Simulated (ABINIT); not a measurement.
# A GW run on ZrSe2 (P-3m1) in ABINIT, with inputs changed

A base run on ZrSe2 (P-3m1), then changed inputs.

Method: PBE and many-body steps on it, plane waves, in ABINIT 10.8.3.

Report form: the programs' logs are mostly left out.

## Step 1: Starting point

Symmetry: P-3m1, No. 164, trigonal system. Conventional cell: a = 3.766 Å, b = 3.766 Å, c = 6.150 Å, α = 90.00°, β = 90.00°, γ = 120.00°. Zr has 6 Se at 2.69 Å nearest. Nearest to Se lie 3 Zr at 2.69 Å. Farther neighbours and most contacts between anions are not listed.

 The runs that relaxed it are not among those shown.

## Step 2: Screening, 3×3×2 mesh, 101 bands, screening to 108.8 eV

This step: ABINIT 10.8.3; RPA screening on PBE, plane waves, norm-conserving pseudopotentials.

The RPA dielectric matrix is built and inverted for each q.

run.abi

```
acell 3*1.0 Angstrom
rprim 
  3.766000190149 -0.000000044124 0.000000000000
  -1.883000056862 3.261451857388 0.000000000000
  0.000000000000 0.000000000000 6.150000000000
ntypat 2
znucl 40 34
natom 3
typat 1 2 2
xred 
  -0.000000000000 -0.000000000000 0.000000000000
  0.666666666667 0.333333333333 0.741954180108
  0.333333333333 0.666666666667 0.258045819892
pp_dirpath "pseudos"
pseudos "Zr.upf, Se.upf"
ecut 48
ngkpt 3 3 2
nshiftk 1
shiftk 0 0 0
kptopt 1
chksymbreak 0
istwfk *1
occopt 1
irdwfk 1
optdriver 3
nband 101
ecuteps 4
inclvkb 2
awtr 1
symchi 1
indata_prefix "in"
outdata_prefix "out"
tmpdata_prefix "tmp"
```

Started as:

```console
$ OMP_NUM_THREADS=1 mpirun -n 8 abinit run.abi > log
```

Run time: 9.2 s. Hardware: 8 MPI ranks of AMD EPYC 9R45, shared host; peak memory 1.9 GiB; 72 s of CPU time.

Numbers from this step:

- ε∞ with local fields, on this mesh, along the program's q direction: 33.22
- the same without local fields: 38.38
- plasma frequency: 33.09 eV
- plane waves in the screening matrix: 197

Local fields lower ε∞ by 13 %. On a Γ-centred mesh this coarse the value itself is usually too large, while a short band sum pulls it down.

## Step 3: Base

The self-energy is evaluated for the states that the input lists, and the levels follow from it, in one-shot runs by the linearised quasiparticle equation.

This step: G0W0 on PBE, plane waves, norm-conserving pseudopotentials.

run.abi, as its differences from that of step 2:

```diff
@@ -24,8 +24,17 @@
 irdwfk 1
-optdriver 3
+optdriver 4
 nband 101
+gwcalctyp 0
+ecutsigx 48
+symsigma 1
+nkptgw 2
+kptgw 
+  0.0000000000 0.0000000000 0.0000000000
+  0.3333333333 0.0000000000 0.5000000000
+bdgw 
+  28 32
+  29 32
 ecuteps 4
-inclvkb 2
-awtr 1
-symchi 1
+irdscr 1
+ppmodel 1
 indata_prefix "in"
```

Elapsed: 4.6 s, on 8 MPI ranks; peak memory 1.6 GiB.

This step gave:

| Item | Value |
| --- | --- |
| G0W0 gap on the points computed | 0.9960 eV |
| starting gap on the mesh | 0.4748 eV |
| k of the valence top | 0, 0, 0 |
| k of the conduction bottom | 0.3333, 0, 0.5 |
| Z at the valence top | 0.793 |
| Z at the conduction bottom | 0.793 |
| least direct G0W0 gap on the computed points | 1.738 eV |

The gap on the mesh goes from 0.47 eV to 1.00 eV, a correction of +0.52 eV.

## Step 4: No symmetry in the self-energy

run.abi, as its differences from that of step 3:

```diff
@@ -28,3 +28,3 @@
 ecutsigx 48
-symsigma 1
+symsigma 0
 nkptgw 2
```

Wall time 6.7 s (8 MPI ranks); peak memory 1.5 GiB.

This step gave:

```
G0W0 gap on the points computed              : 0.9960 eV
starting gap on the mesh                     : 0.4748 eV
k of the valence top                         : 0, 0, 0
k of the conduction bottom                   : 0.3333, 0, 0.5
Z at the valence top                         : 0.793
Z at the conduction bottom                   : 0.793
least direct G0W0 gap on the computed points : 1.738 eV
```

Against G0W0 in ABINIT (3×3×2 mesh, 101 bands, screening to 108.8 eV, Godby-Needs plasmon pole), the gap moves by +0.000 eV.

## Step 5: Broadening of the poles

run.abi, as its differences from that of step 4:

```diff
@@ -28,3 +28,3 @@
 ecutsigx 48
-symsigma 0
+symsigma 1
 nkptgw 2
@@ -39,2 +39,3 @@
 ppmodel 1
+zcut 1.0 eV
 indata_prefix "in"
```

Run time: 4.6 s. Hardware: 8 MPI ranks; peak memory 1.6 GiB; 35 s of CPU time.

Numbers from this step:

| Item | Value |
| --- | --- |
| G0W0 gap on the points computed | 0.9960 eV |
| starting gap on the mesh | 0.4748 eV |
| k of the valence top | 0, 0, 0 |
| k of the conduction bottom | 0.3333, 0, 0.5 |
| least direct G0W0 gap on the computed points | 1.739 eV |

Against G0W0 in ABINIT (3×3×2 mesh, 101 bands, screening to 108.8 eV, Godby-Needs plasmon pole), the gap moves by +0.000 eV.

## Step 6: Scissors in G

run.abi, as its differences from that of step 5:

```diff
@@ -39,3 +39,3 @@
 ppmodel 1
-zcut 1.0 eV
+mbpt_sciss 1.0 eV
 indata_prefix "in"
```

Elapsed: 4.6 s, on 8 MPI ranks; peak memory 1.6 GiB.

This step gave:

| Property | Result |
| --- | --- |
| G0W0 gap on the points computed | 1.113 eV |
| starting gap on the mesh | 0.4748 eV |
| k of the valence top | 0, 0, 0 |
| k of the conduction bottom | 0.3333, 0, 0.5 |
| Z at the valence top | 0.796 |
| Z at the conduction bottom | 0.795 |
| least direct G0W0 gap on the computed points | 1.869 eV |

## Step 7: Exchange cutoff

run.abi, as its differences from that of step 6:

```diff
@@ -27,3 +27,3 @@
 gwcalctyp 0
-ecutsigx 48
+ecutsigx 14.4
 symsigma 1
@@ -39,3 +39,2 @@
 ppmodel 1
-mbpt_sciss 1.0 eV
 indata_prefix "in"
```

The job ended after 4.1 s (8 MPI ranks; peak memory 1.5 GiB).

Numbers from this step:

* G0W0 gap on the points computed: 0.5920 eV
* starting gap on the mesh: 0.4748 eV
* k of the valence top: 0, 0, 0
* k of the conduction bottom: 0.3333, 0, 0.5
* Z at the valence top: 0.793
* Z at the conduction bottom: 0.793
* least direct G0W0 gap on the computed points: 1.267 eV

## Step 8: Smaller part of the screening matrix

run.abi, as its differences from that of step 7:

```diff
@@ -27,3 +27,3 @@
 gwcalctyp 0
-ecutsigx 14.4
+ecutsigx 48
 symsigma 1
@@ -36,3 +36,3 @@
   29 32
-ecuteps 4
+ecuteps 1
 irdscr 1
```

The job ended after 3.5 s (8 MPI ranks; peak memory 1.5 GiB).

This step gave:

```
G0W0 gap on the points computed              : 0.9750 eV
starting gap on the mesh                     : 0.4748 eV
k of the valence top                         : 0, 0, 0
k of the conduction bottom                   : 0.3333, 0, 0.5
Z at the valence top                         : 0.812
Z at the conduction bottom                   : 0.805
least direct G0W0 gap on the computed points : 1.776 eV
```

## Step 9: Screening cutoff above the file's

run.abi, as its differences from that of step 8:

```diff
@@ -36,3 +36,3 @@
   29 32
-ecuteps 1
+ecuteps 16
 irdscr 1
```

The job ended after 4.6 s (8 MPI ranks; peak memory 1.6 GiB).

The run ended normally, though the input holds a fault or crude settings.

The fault put into this input: screening cutoff above the file's. It printed a gap of 1.00 eV, the value of the sound run: the program fell back on what its files hold, so an unchanged gap is no proof of convergence.

## Step 10: Another k mesh than the file's

run.abi, as its differences from that of step 9:

```diff
@@ -16,3 +16,3 @@
 ecut 48
-ngkpt 3 3 2
+ngkpt 4 4 3
 nshiftk 1
@@ -36,3 +36,3 @@
   29 32
-ecuteps 16
+ecuteps 4
 irdscr 1
```

Wall time 2 s (8 MPI ranks); peak memory 0.06 GiB.

The run stopped with an error after 2 s.

The program's words: Cannot continue, basic dimensions/parameters reported in the header do not agree with input file. Check consistency between the content of the WFK external file and the input file.

The fault put into this input: another k mesh than the file's.

## Step 11: The runs together

Times are wall times on 8 MPI ranks of AMD EPYC 9R45, shared host, good to a factor of about two. A run's time includes the screening step that it read.

```
                                 run   mesh  bands  screening cutoff (eV)  DFT gap (eV)  gap on the mesh (eV)  direct (eV)  ε∞ used  time
                                base  3×3×2    101                  108.8         0.475                 0.996        1.738    33.22  14 s
      no symmetry in the self-energy  3×3×2    101                  108.8         0.475                 0.996        1.738    33.22  16 s
             broadening of the poles  3×3×2    101                  108.8         0.475                 0.996        1.739    33.22  14 s
                       scissors in G  3×3×2    101                  108.8         0.475                 1.113        1.869    33.22  14 s
                     exchange cutoff  3×3×2    101                  108.8         0.475                 0.592        1.267    33.22  13 s
smaller part of the screening matrix  3×3×2    101                   27.2         0.475                 0.975        1.776    33.22  13 s
```

## Step 12: Summary of results

```json
{
  "base": "0.996 eV",
  "no symmetry in the self-energy": "0.996 eV",
  "broadening of the poles": "0.996 eV",
  "scissors in G": "1.113 eV",
  "exchange cutoff": "0.592 eV",
  "smaller part of the screening matrix": "0.975 eV",
  "known limits": "not at the basis limit; mesh may overstate the screening; no spin-orbit coupling; coarse k mesh"
}
```

In words: No symmetry in the self-energy: no change against base (keys changed: symsigma). Broadening of the poles: no change against base (keys changed: zcut). Scissors in G: +0.117 eV against base (keys changed: mbpt_sciss). Exchange cutoff: −0.404 eV against base (keys changed: ecutsigx). Smaller part of the screening matrix: −0.021 eV against base (keys changed: ecuteps). Bands and cutoff are finite, so the gap is not at the basis limit. The miss can reach some tenths of an eV and take either sign; the mesh is an error of its own. In the G0W0 runs levels were corrected at 2 k points alone, so a gap called «on the mesh» is the least over those, and an edge elsewhere would be missed. The 3×3×2 mesh is coarse for this cell, which bears on the long-range parts of exchange and screening. For the PBE start: The RPA ε∞ on this mesh reaches over 25; with a narrow direct gap a coarse mesh can overstate it, and the correction is then too small. The many-body steps are scalar-relativistic: spin-orbit coupling is not in them.

[Paths, hosts, dates, memory and timing lines, banners, echoed tables and standing remarks are left out of the program output.]

[Logs are printed without paths, hosts, clocks, repeated set-up lines and the standing remarks that a program may print on its own settings, such as how far it seeks lower states.]

[Runs of the session that timed out or met a known fault of the program may be left out.]

[Hosts, paths, dates, database ids (printed as entryN), source tags and the programs' standing remarks are cut or masked in the printed files.]

[G0W0 gaps are taken among the corrected bands and points alone; a level outside them can change the order at an edge.]

[Where the unnamed code stands beside ABINIT at settings called matched, ABINIT's density can come from a denser mesh and the files from another edition; pairs whose starting gaps differed by over 0.03 eV were left out, so agreement reads better than it is.]
